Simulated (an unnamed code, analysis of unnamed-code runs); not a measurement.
## Formation energy and levels of the vacancy V_O (F centre) in SiO2 (P3_121)

Wanted: the transition levels of a vacancy in SiO2 (P3_121), from a cell of 72 host atoms with 1 O taken out.

Program: the unnamed code. Level of theory: place-levels on LDA runs: charge-transition levels and formation energies with image-charge correction and potential alignment at the atomic sites. Results are calculated unless marked as measured.

### Step 1. The structure

The cell holds 71 atoms: 24 Si and 47 O. Cell: a = 9.736 Å, b = 9.736 Å, c = 10.733 Å, α = 90.0°, β = 90.0°, γ = 120.0°. It derives from SiO2 (space group P3_121). Nearest the centre at fractional (0.294, 0.432, 0.556): Si12 at 1.61 Å, Si27 at 1.61 Å, O30 at 2.61 Å, O13 at 2.61 Å, O6 at 2.62 Å, O31 at 2.63 Å, O17 at 2.65 Å, O7 at 2.65 Å.

As a file:

```xyz
71
Lattice="9.7358 0.0000 0.0000 -4.8679 8.4314 0.0000 0.0000 0.0000 10.7330" Properties=species:S:1:pos:R:3 pbc="T T T"
Si    2.2631    0.0000    1.7888
Si   -1.1316    1.9599    3.5777
Si    1.3024    2.2558    0.0000
O     1.3305    1.1629    1.1859
O     3.1955    0.5708    2.9747
O     2.7758    2.4820    4.7635
O     0.3419    1.7337    4.1806
O    -1.1034    3.0528    2.3918
O     0.7616    3.6449    0.6029
Si    2.2631    0.0000    7.1553
Si   -1.1316    1.9599    8.9441
Si    1.3024    2.2558    5.3665
O     1.3305    1.1629    6.5524
O     3.1955    0.5708    8.3412
O     2.7758    2.4820   10.1300
O     0.3419    1.7337    9.5471
O    -1.1034    3.0528    7.7582
Si   -0.1708    4.2157    1.7888
Si   -3.5655    6.1756    3.5777
Si   -1.1316    6.4715    0.0000
O    -1.1034    5.3786    1.1859
O     0.7616    4.7865    2.9747
O     0.3419    6.6977    4.7635
O    -2.0921    5.9494    4.1806
O    -3.5374    7.2685    2.3918
O    -1.6724    7.8606    0.6029
Si   -0.1708    4.2157    7.1553
Si   -3.5655    6.1756    8.9441
Si   -1.1316    6.4715    5.3665
O    -1.1034    5.3786    6.5524
O     0.7616    4.7865    8.3412
O     0.3419    6.6977   10.1300
O    -2.0921    5.9494    9.5471
O    -3.5374    7.2685    7.7582
O    -1.6724    7.8606    5.9694
Si    7.1310    0.0000    1.7888
Si    3.7363    1.9599    3.5777
Si    6.1703    2.2558    0.0000
O     6.1984    1.1629    1.1859
O     8.0634    0.5708    2.9747
O     7.6437    2.4820    4.7635
O     5.2097    1.7337    4.1806
O     3.7644    3.0528    2.3918
O     5.6295    3.6449    0.6029
Si    7.1310    0.0000    7.1553
Si    3.7363    1.9599    8.9441
Si    6.1703    2.2558    5.3665
O     6.1984    1.1629    6.5524
O     8.0634    0.5708    8.3412
O     7.6437    2.4820   10.1300
O     5.2097    1.7337    9.5471
O     3.7644    3.0528    7.7582
O     5.6295    3.6449    5.9694
Si    4.6971    4.2157    1.7888
Si    1.3024    6.1756    3.5777
Si    3.7363    6.4715    0.0000
O     3.7644    5.3786    1.1859
O     5.6295    4.7865    2.9747
O     5.2097    6.6977    4.7635
O     2.7758    5.9494    4.1806
O     1.3305    7.2685    2.3918
O     3.1955    7.8606    0.6029
Si    4.6971    4.2157    7.1553
Si    1.3024    6.1756    8.9441
Si    3.7363    6.4715    5.3665
O     3.7644    5.3786    6.5524
O     5.6295    4.7865    8.3412
O     5.2097    6.6977   10.1300
O     2.7758    5.9494    9.5471
O     1.3305    7.2685    7.7582
O     3.1955    7.8606    5.9694
```

Screening for the image-charge correction: ε∞ = (2.48, 2.48, 2.52), ε0 = (4.62, 4.62, 4.84), from a response run on this crystal (DFPT, PBEsol) at that run's own cell.

The cell's shortest repeat is 9.7 Å.

### Step 2. Charge states

A transition level is the Fermi level at which two charge states cost the same, so each charge needs its own total energy, at its own relaxed structure.

Each atom starts 0.05 Å or so off its site in a random direction. Forces are taken at the zone centre alone. The cell holds 1 electron fewer than the neutral one, with a uniform background that keeps it neutral on the whole. The electron count is odd, so at least one spin is unpaired; this run locks the moment at 1 μB.

The sampling was tested on the host first: at the k-points planned (1x1x1 Gamma-centred) its energy lies 0.001 eV an atom from the dense-mesh value, under the bound of 0.02 eV set for this test; that bounds the host's error, not the defect's.

One state's input; the others differ in charge, spin, start and seed, and in occupations where the table says so.

qp1_M1.relax_smeared/input.yaml reads:

```yaml
crystal:
  lattice:
    - [4.86787855, 0.0, 0.0]
    - [-2.43393927, 4.21570649, 0.0]
    - [0.0, 0.0, 5.36648078]
  atoms:
    - { symbol: Si, position: [0.46491166, 0.0, 0.33333333] }
    - { symbol: Si, position: [0.0, 0.46491166, 0.66666667] }
    - { symbol: Si, position: [0.53508834, 0.53508834, 0.0] }
    - { symbol: O, position: [0.41124689, 0.27585145, 0.22098078] }
    - { symbol: O, position: [0.72414855, 0.13539543, 0.55431411] }
    - { symbol: O, position: [0.86460457, 0.58875311, 0.88764744] }
    - { symbol: O, position: [0.27585145, 0.41124689, 0.77901922] }
    - { symbol: O, position: [0.13539543, 0.72414855, 0.44568589] }
    - { symbol: O, position: [0.58875311, 0.86460457, 0.11235256] }
  supercell: [2, 2, 2]
  defects: [{ vacancy: 17 }]
total_charge: 1
basis:
  ecutwfc: 420
  xc_grid: 2
hamiltonian:
  xc: lda
kpoints:
  mp_grid: { grid: [1, 1, 1] }
magnetization:
  spin_polarized: true
  initial_magnetization: 1
  spin_locking: { lock_magnetization: hard }
scf:
  occupations: { method: fermi_dirac, width: 0.01 }
  max_iter: 100
output:
  forces: true
  charged_corrections: { epsilon: [2.48, 2.48, 2.52], static_epsilon: [4.62, 4.62, 4.84] }
relax:
  f_tol: 0.01
  max_steps: 80
  random_displacement: { amplitude: 0.05, seed: 4899 }
checkpoint:
  write: "../qp1_M1.relax_smeared.run"
  compress: false
  write_wavefunctions: true
  write_every: 100000
```

Launch:

```console
$ dft run input.yaml --threads 8 --pin off --max-ram 14131MiB --backend cpu --events-out ev --progress --plain --runs-dir out
```

The run of this state that the levels use, under LDA:

qp1_M1.point/input.yaml reads:

```yaml
crystal:
  checkpoint: "../qp1_M1.relax_smeared.run"
  host: checkpoint
total_charge: 1
basis:
  ecutwfc: 420
  xc_grid: 2
hamiltonian:
  xc: lda
kpoints:
  mp_grid: { grid: [1, 1, 1] }
magnetization:
  spin_polarized: true
  initial_magnetization: 1
  spin_locking: { lock_magnetization: hard }
scf:
  occupations: { method: fermi_dirac, width: 0.01 }
  max_iter: 100
output:
  forces: true
  eigenvalues: true
  charged_corrections:
    epsilon: [2.48, 2.48, 2.52]
    static_epsilon: [4.62, 4.62, 4.84]
    defect_position: [0.294377, 0.432302, 0.556176]
  eigenstates: { localisation: true }
  populations: true
  efg: {}
checkpoint:
  write: "../qp1_M1.point.run"
  compress: false
  write_wavefunctions: false
  write_every: 100000
```

Relaxations under LDA at the zone centre alone; times on 8 threads of Arm Neoverse V2, shared host:

```tsv
charge	moment (μB)	occupations	outcome	steps	largest displacement against the far atoms (Å)	time
0	0	fermi-dirac	converged	8	0.59	20 s
+1	1	fermi-dirac	converged	11	0.48	46 s
+2	0	fermi-dirac	converged	15	1.40	37 s
```

Single points under LDA at the zone centre alone; times on 8 threads of Arm Neoverse V2, shared host:

```tsv
charge	moment (μB)	occupations	outcome	time
0	0	fermi-dirac	converged	4.9 s
+1	1	fermi-dirac	converged	12 s
+2	0	fermi-dirac	converged	4.8 s
```

Distances (Å) from the ideal centre to the nearest atoms after relaxation with LDA:

```tsv
charge	moment (μB)	1.	2.	3.	4.	5.	6.
0	0	Si 1.24	Si 1.42	O 2.09	O 2.42	O 2.44	O 2.45
+1	1	Si 1.52	Si 1.64	O 2.20	O 2.46	O 2.51	O 2.54
+2	0	Si 2.29	O 2.52	O 2.74	O 2.82	O 2.84	O 2.93
```

### Step 3. Placing the levels, LDA

A charged cell interacts with its images and the background, and its potential has another zero than the host's. place-levels removes the first by a point-charge model, screened by the static dielectric constant since the ions have relaxed around the charge, and the second by comparing potentials at atoms far from the defect.

The host is a run of the defect-free crystal in the same cutoffs, grids and k-points, so that basis and sampling errors cancel in part in the differences. The host is run in a cell of 9 atoms on a matching mesh. Its band edges are searched through the zone by a band path, so the gap is smaller than, or equal to, that on the mesh. Chemical potentials are energies per atom of O (O2 molecule), run with the same functional and cutoff.

levels.point.yaml reads:

```yaml
host:
  run: host.point.run
states: [q0.point.run, qp1_M1.point.run, qp2.point.run]
geometry_from:
  q0.point.run: q0.relax_smeared.run
  qp1_M1.point.run: qp1_M1.relax_smeared.run
  qp2.point.run: qp2.relax_smeared.run
  host.point.run: host.relax.run
chemical_potentials:
  O:
    energy: -552.351713
    dataset: "<sha256 of the dataset>"
epsilon: [2.48, 2.48, 2.52]
static_epsilon: [4.62, 4.62, 4.84]
vertical:
  - { from: qp1_M1.point.run, to: qp1_M1.point_neutral.run }
  - { from: qp2.point.run, to: qp2.point_neutral.run }
```

Launch:

```console
$ dft place-levels levels.point.yaml -- --threads 8 --pin off --max-ram 14131MiB
```

Numbers of over 12 decimals in the logs are rounded to 6 here.

Log:

```text
[... repeated set-up lines and file paths are left out, and long positions are rounded to six places ...]
(+2/+1) 2.727 eV above the valence edge, 3.096 eV under the conduction edge; not on the lower envelope
(+1/0) 0.352 eV above the valence edge, 5.470 eV under the conduction edge; not on the lower envelope
(+2/0) 1.540 eV above the valence edge, 4.283 eV under the conduction edge: charges between them are lowest nowhere
formation energy of charge +2: +2.581 eV with the Fermi level at the valence edge
formation energy of charge +1: +5.308 eV with the Fermi level at the valence edge
formation energy of charge 0: +5.661 eV with the Fermi level at the valence edge
vertical +1 to 0: no energy, since no alignment is typed
  the change from vertical[0].from (qp1_M1.point.run) to vertical[0].to (qp1_M1.point_neutral.run): by its potential at epsilon [2.48, 2.48, 2.52] it stands at 0.257 0.370 0.583, with an rms radius of about 1.7 Å (0.6 1.1 1.2 Å across the planes of the cell's [...]
vertical +2 to 0: no energy, since no alignment is typed
  the change from vertical[1].from (qp2.point.run) to vertical[1].to (qp2.point_neutral.run): by its potential at epsilon [2.48, 2.48, 2.52] it stands at 0.236 0.196 0.521, with an rms radius of about 4.3 Å (1.8 2.6 2.8 Å across the planes of the cell's [...]
  edges by lda, gap 5.823 eV; the host is sampled to repeats of 9.74 Å
  the defect's cells are sampled to repeats of 9.74 Å, like sampling
  charge +2: -40795.2144 eV with its correction of +0.990 eV, at epsilon [4.62, 4.62, 4.84], aligned at sites: -0.4139 eV, mean over 36 atomic sites at or beyond 4.87 Å from the defect at [0.2944, 0.4323, 0.5562], with +0.022170 for the charge's moments and [...]
  charge +1: -40790.0288 eV with its correction of +0.311 eV, at epsilon [4.62, 4.62, 4.84], aligned at sites: -0.1435 eV, mean over 36 atomic sites at or beyond 4.87 Å from the defect at [0.2944, 0.4323, 0.5562], with +0.000721 for the charge's moments and [...]
  charge 0: +0.000 eV for its dipole among its images, +0.000 omitted
  of states[2] (qp2.point.run): it parts from the run at its places by a charge that spreads by about 2.6 Å along one vector (1.5 Å or more is wide), by its potential at epsilon [2.48, 2.48, 2.52], taken for that of held ions (one typed too small widens it), [...]
  of states[1] (qp1_M1.point.run): its only k-point is the zone centre, where a defect's energies can be off by tenths of an eV or more: see "From the zone centre to a mesh" in the quickstart; [...]
  of states[0] (q0.point.run): its only k-point is the zone centre, where a defect's energies can be off by tenths of an eV or more: see "From the zone centre to a mesh" in the quickstart; [...]
  of vertical[0].from (qp1_M1.point.run): its only k-point is the zone centre, where a defect's energies can be off by tenths of an eV or more: see "From the zone centre to a mesh" in the quickstart; [...]
  of vertical[0].to (qp1_M1.point_neutral.run): its only k-point is the zone centre, where a defect's energies can be off by tenths of an eV or more: see "From the zone centre to a mesh" in the quickstart; [...]
  of vertical[1].from (qp2.point.run): its only k-point is the zone centre, where a defect's energies can be off by tenths of an eV or more: see "From the zone centre to a mesh" in the quickstart; [...]
  of vertical[1].to (qp2.point_neutral.run): its only k-point is the zone centre, where a defect's energies can be off by tenths of an eV or more: see "From the zone centre to a mesh" in the quickstart
```

The job ended after 0.33 s (8 threads of Arm Neoverse V2, shared host).

Levels between the charges placed, in eV above the valence top:

```tsv
	gap (eV)	(+2/+1)	(+1/0)
LDA	5.82	2.73	0.35
```

Corrections by state:

```tsv
charge	moment (μB)	image terms and alignment (eV)	band filling (eV)	ε used	over the lowest of its charge, as the program ranks them, band filling apart (eV)
+2	0.0	0.990	-	principal values (4.62, 4.62, 4.84)	0.000
+1	1.0	0.311	-	principal values (4.62, 4.62, 4.84)	0.000
0	0.0	0.000	-	-	0.000
```

The charged structures listed were also run neutral, and place-levels reads from each pair, by the potential or the spins, how wide the charge is by which they differ; that can be the carrier of either run.

```tsv
charge	rms radius (Å)	spread where it is widest against the cell (Å)	wide from (Å)	reading
+2	4.3	2.64	1.46	wide
+1	1.7	1.12	1.46	narrow
```

The neutral runs of these pairs need not share the spin of the lowest neutral state, and very wide values only mean spread over the cell.

From the program's caveats on the states, each cut to its opening words:

- charge +2: it parts from the run at its places by a charge that spreads by about 2.6 Å along one vector (1.5 Å or more is wide), by its potential at epsilon [2.48, 2.48, [...]
- charge +2, +1 (1 μB), 0: its only k-point is the zone centre, where a defect's energies can be off by tenths of an eV or more
- charge +2: its alignment with the host at atomic sites is doubtful: a part of the defect, Si at [0.1940, 0.5805, 0.7472], stands 2.94 Å off the defect's place or the [...]
- charge +2: its alignment with the host at atomic sites is doubtful: the mean over the far sites moves by +0.1052 eV from their farther parts to their nearer, more than [...]
- charge +2: the far atoms show a dipole or second moment of the defect's charge, for which the correction takes or leaves out 0.748 eV: further moments aren't read, and [...]
- charge +1 (1 μB): its displacements don't fall off away from the defect: farther atoms stand 0.049 Å off the host's places
- charge 0: its displacements don't fall off away from the defect: farther atoms stand 0.056 Å off the host's places

Chemical potentials of the elements' reference phases, run alike. Formation energy by charge state (elemental references; gap 5.82 eV):

```tsv
charge	at valence top (eV)	at conduction bottom (eV)	correction included (eV)
+2	2.58	14.23	0.99
+1	5.31	11.13	0.31
0	5.66	5.66	0.00
```

(Fermi level (eV), lowest formation energy (eV)): (0.00, 2.58), (0.53, 3.64), (1.06, 4.70), (1.59, 5.66), (2.12, 5.66), (2.64, 5.66), (3.18, 5.66), (3.71, 5.66), (4.24, 5.66), (4.76, 5.66), (5.29, 5.66), (5.82, 5.66)

### Step 4. What a wrong or other choice does

The levels are placed again with one choice changed, to see how much they rest on it.

levels.try0.yaml is levels.point.yaml with these lines changed:

```diff
-epsilon: [2.48, 2.48, 2.52]
-static_epsilon: [4.62, 4.62, 4.84]
+epsilon: 500.0
+static_epsilon: 500.0
```

Launch:

```console
$ dft place-levels levels.try0.yaml -- --threads 8 --pin off --max-ram 14131MiB
```

Log:

```text
[...]
formation energy of charge +2: +1.401 eV with the Fermi level at the valence edge
formation energy of charge +1: +5.014 eV with the Fermi level at the valence edge
formation energy of charge 0: +5.661 eV with the Fermi level at the valence edge
vertical +1 to 0: no energy, since no alignment is typed
vertical +2 to 0: no energy, since no alignment is typed
  edges by lda, gap 5.823 eV; the host is sampled to repeats of 9.74 Å
[... the lines on each state left out ...]
```

Elapsed: 0.31 s, on 8 threads of Arm Neoverse V2, shared host.

The change: a very large dielectric constant, which removes the point-charge term and changes the alignment.

Levels in eV above the valence top; the changed ones are not the defect's:

```tsv
	gap (eV)	(+2/+1)	(+1/0)
changed	5.82	3.61	0.65
as set up	5.82	2.73	0.35
```

The largest shift is 0.89 eV.

### Step 5. Results

| Item | Value |
| --- | --- |
| gap of the host | 5.82 eV (LDA) |
| level (plus 2/plus 1) | 2.73 eV above the valence top, not a change between lowest states |
| level (plus 1/0) | 0.35 eV above the valence top, not a change between lowest states |
| level (plus 2/0) | 1.54 eV above the valence top |
| lowest of the charges placed, just above the valence top (0.02 eV) | +2 |
| lowest of the charges placed, just below the conduction bottom (0.02 eV) | 0 |
| lowest formation energy at mid-gap of the charges run, elemental references | 5.66 eV |

**Reading.** Of the charges placed (0, +1 and +2), the lowest changes at 1.54 eV (+2/0) above the valence top, in a gap of 5.82 eV. (+2/0) passes over charge +1, which lies 1.19 eV above the two there; a lower structure or spin state of it, if missed, would change that. Charges above +2 and below 0 were not placed, so these runs say nothing of levels that involve them. States placed: +2 at 0 μB; +1 at 1 μB; 0 at 0 μB. Other spin states or structures, where not listed, weren't placed. The program doubts the alignment of potentials for at least one state, a sign that the cell is small. Limits: sampling at the zone centre alone can move energies of charged and open-shell states by tenths of an eV or more in cells of this size; LDA makes the gap too small and tends to spread out bound carriers; where a gas molecule sets a chemical potential or the host's formation energy, its binding is uncorrected.

[Logs are printed without paths, hosts, clocks, repeated set-up lines and the standing remarks that a program may print on its own settings, such as how far it seeks lower states.]

[Hosts, paths, dates, database ids (printed as entryN), source tags and the programs' standing remarks are cut or masked in the printed files.]

[Where a table of states has a column of steps, it counts the stored structures, which are thinned; the runs took as many ionic steps or more.]

[A defect's name tells the site on which it was built; relaxed atoms can leave that site.]

[For some hosts the program warned that the k-mesh of the response run may be too coarse for force constants and the static dielectric constant; such warnings are not shown here.]
